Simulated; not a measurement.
# Cost against accuracy in the optics of MgVBr2O (model structure), part 2 of 2

Settings are changed, step by step, from a base run on MgVBr2O (model structure). The structure is a model built here, which may or may not match a known phase.

DFT, PBE+U, plane-wave PAW, default files, scalar-relativistic, independent-particle optical response without local fields.

So far. Step 4 (Coarser mesh, 4×4×1): The static polarisability stays at 1.43 Å, the least direct gap hardly moves (2.517 to 2.515 eV), the onset stays at 4.24 eV and the strongest peak stays at 10.3 eV, in 33 % of the base run's time. Step 5 (Line width, 0.03 eV): The static polarisability stays at 1.43 Å, the least direct gap stays at 2.52 eV, the onset stays at 4.24 eV and the strongest peak stays at 10.3 eV, at about the same cost.

## Step 7: Sum at the mesh points, 9×9×1

Without k·p interpolation the sum runs over the mesh points alone, as most programs do it; it is cheaper and noisier.

Input file input.yaml:

```yaml
crystal:
  lattice:
    - [4.3441339616, 0.0, 0.0]
    - [0.0, 3.970536091, 0.0]
    - [0.0, 0.0, 30.7548450895]
  atoms:
    - { symbol: Br, position: [0.4994665242, 0.5, 0.3721179732] }
    - { symbol: Br, position: [0.499478603, 0.5, 0.2535816185] }
    - { symbol: V, position: [0.4994716868, 0.0, 0.3128529236], spin: 2.0 }
    - { symbol: Mg, position: [-0.0005288824, 0.5, 0.3128417094] }
    - { symbol: O, position: [-0.0005274416, 0.0, 0.3128444882] }
  periodic: [true, true, false]
magnetization:
  spin_polarized: true
kpoints:
  mp_grid: { grid: [6, 7, 1] }
scf:
  occupations: { method: gaussian, width: 0.02 }
hamiltonian:
  xc: pbe
  pseudopotentials: { kind: paw }
  hubbard: [{ species: V, l: d, u_eff: 3.25 }]
output:
  optics:
    e_range: [0, 12]
    de: 0.05
    sigma: 0.1
    nscf_kmesh: { grid: [9, 9, 1] }
    kdotp_interpolation: "off"
    bands: { spectra_wanted_up_to: 12 }
```

On the command line:

```bash
dft run input.yaml --threads 4 --pin off --max-ram 8192MiB --backend cpu --events-out ev --progress --plain --runs-dir out
```

Run time: 74 s. Hardware: 4 threads of Arm Neoverse V2, shared host; peak memory 2.6 GiB; 4.8 min of CPU time.

Numbers from this step:

| Property | Result |
| --- | --- |
| least direct gap on the mesh | 2.541 eV |
| bands summed | 87 |
| spectra valid up to | 17.79 eV |
| electrons in the f-sum | 23.15 |

The sum runs over mesh points 0.18 Å⁻¹ apart with no interpolation, so peaks are partly noise of the mesh and static values carry its error.

The absorbance of the free sheet, E ∥ x has structure finer than the step of the table below, so its rows give means over 0.5 eV, whole bins alone (the curve runs from 0 to 12 eV). Peaks (eV: height): base run 6.20: 11.7, 7.90: 15.0, 9.10: 11.6, 10.35: 15.2; sum at the mesh points, 9×9×1 6.25: 12.9, 7.85: 13.1, 8.25: 15.8, 8.55: 11.9, 9.25: 11.6, 10.50: 14.6, 11.45: 11.4.

The runs together, line E ∥ x. The absorbance of the free sheet, E ∥ x by photon energy; means over each step:

```
photon energy (eV)  base run (%)  sum at the mesh points, 9×9×1 (%)
               2.0             0                                  0
               2.5        0.0107                             0.0106
               3.0       0.00585                            0.00582
               3.5        8.7e-4                             8.9e-4
               4.0         0.127                              0.131
               4.5         0.706                              0.853
               5.0          2.83                               2.34
               5.5          4.38                               4.77
               6.0          8.75                               8.36
               6.5          8.90                               9.21
               7.0          6.67                               6.43
               7.5          8.47                               9.10
               8.0          12.9                               12.6
               8.5          11.3                               11.1
               9.0          9.84                               9.58
               9.5          10.3                               10.5
              10.0          11.4                               11.7
              10.5          14.3                               14.0
              11.0          10.1                               10.0
              11.5          9.89                               10.1
```

The static polarisability stays at 1.43 Å and the least direct gap goes from 2.52 to 2.54 eV, in 36 % of the base run's time.

## Step 8: Spin-orbit coupling

Does spin-orbit coupling matter here? It needs spinor wave functions, so it costs several times more.

This step: DFT, PBE+U, plane-wave PAW, default files, with spin-orbit coupling, independent-particle optical response without local fields.

Input file input.yaml:

```yaml
crystal:
  lattice:
    - [4.3441339616, 0.0, 0.0]
    - [0.0, 3.970536091, 0.0]
    - [0.0, 0.0, 30.7548450895]
  atoms:
    - { symbol: Br, position: [0.4994665242, 0.5, 0.3721179732] }
    - { symbol: Br, position: [0.499478603, 0.5, 0.2535816185] }
    - { symbol: V, position: [0.4994716868, 0.0, 0.3128529236], spin: 2.0, spin_axis: [0.0, 0.0, 1.0] }
    - { symbol: Mg, position: [-0.0005288824, 0.5, 0.3128417094] }
    - { symbol: O, position: [-0.0005274416, 0.0, 0.3128444882] }
  periodic: [true, true, false]
magnetization:
  noncollinear: true
  spin_orbit: true
kpoints:
  mp_grid: { grid: [6, 7, 1] }
scf:
  occupations: { method: gaussian, width: 0.02 }
hamiltonian:
  xc: pbe
  pseudopotentials: { kind: paw_fr }
  hubbard: [{ species: V, l: d, u_eff: 3.25 }]
output:
  optics:
    e_range: [0, 12]
    de: 0.05
    sigma: 0.1
    nscf_kmesh: { grid: [10, 10, 1] }
    bands: { spectra_wanted_up_to: 12 }
```

Run time: 25 min. Hardware: 4 threads; peak memory 6.4 GiB.

The run was cut off at the time limit after its SCF cycle had converged; no result of it is taken.

## Step 9: Runs side by side

Missteps, static runs and runs along another axis are left out of this table.

Times are for 4 threads of Arm Neoverse V2, shared host. Results by setting:

```
no.                                              run  least direct gap on the mesh (eV)  static polarisability along x (Å)     time  memory (GiB)
  1                                         spectrum                              2.517                              1.428  3.5 min           3.4
  2                              coarser mesh, 4×4×1                              2.515                              1.429     68 s           1.9
  3                              line width, 0.03 eV                              2.517                              1.429  3.4 min           3.4
  4  sum at the mesh points, 9×9×1 (k not converged)                              2.541                              1.429     74 s           2.6
```

## Step 10: Outcome

| Property | Result |
| --- | --- |
| static polarisability along x | 1.43 Å |
| onset (0.5 % absorbance, or the direct gap if higher) | 4.24 eV |
| strongest absorbance peak | 10.3 eV |
| peak absorbance | 15.3 % |

What this shows: The static polarisability changes by under 1 % in “coarser mesh, 4×4×1”, “sum at the mesh points, 9×9×1” and “line width, 0.03 eV”. The absorbance passes 0.5 % only at 4.24 eV, 1.72 eV above the least direct gap: the lowest transitions are weak or forbidden for this polarisation, or few states take part. Excitons and phonon-assisted transitions are missing, and so are local fields. In the base run ε includes the program's bounded estimate of what the bands above those summed add. The magnetic state comes from one start and need not be the lowest. In the base run the cell is 30.8 Å high, and the in-plane polarisability is (ε − 1) times that height over 4π; a run in another cell uses its own height. Besides steps told in other documents, this task had 2 steps that ran out of time; those not told in a step above aren't shown.

[Logs are printed without paths, hosts, clocks, repeated set-up lines and the standing remarks that a program may print on its own settings, such as how far it seeks lower states.]

[Hosts, paths, dates, database ids (printed as entryN), source tags and the programs' standing remarks are cut or masked in the printed files.]
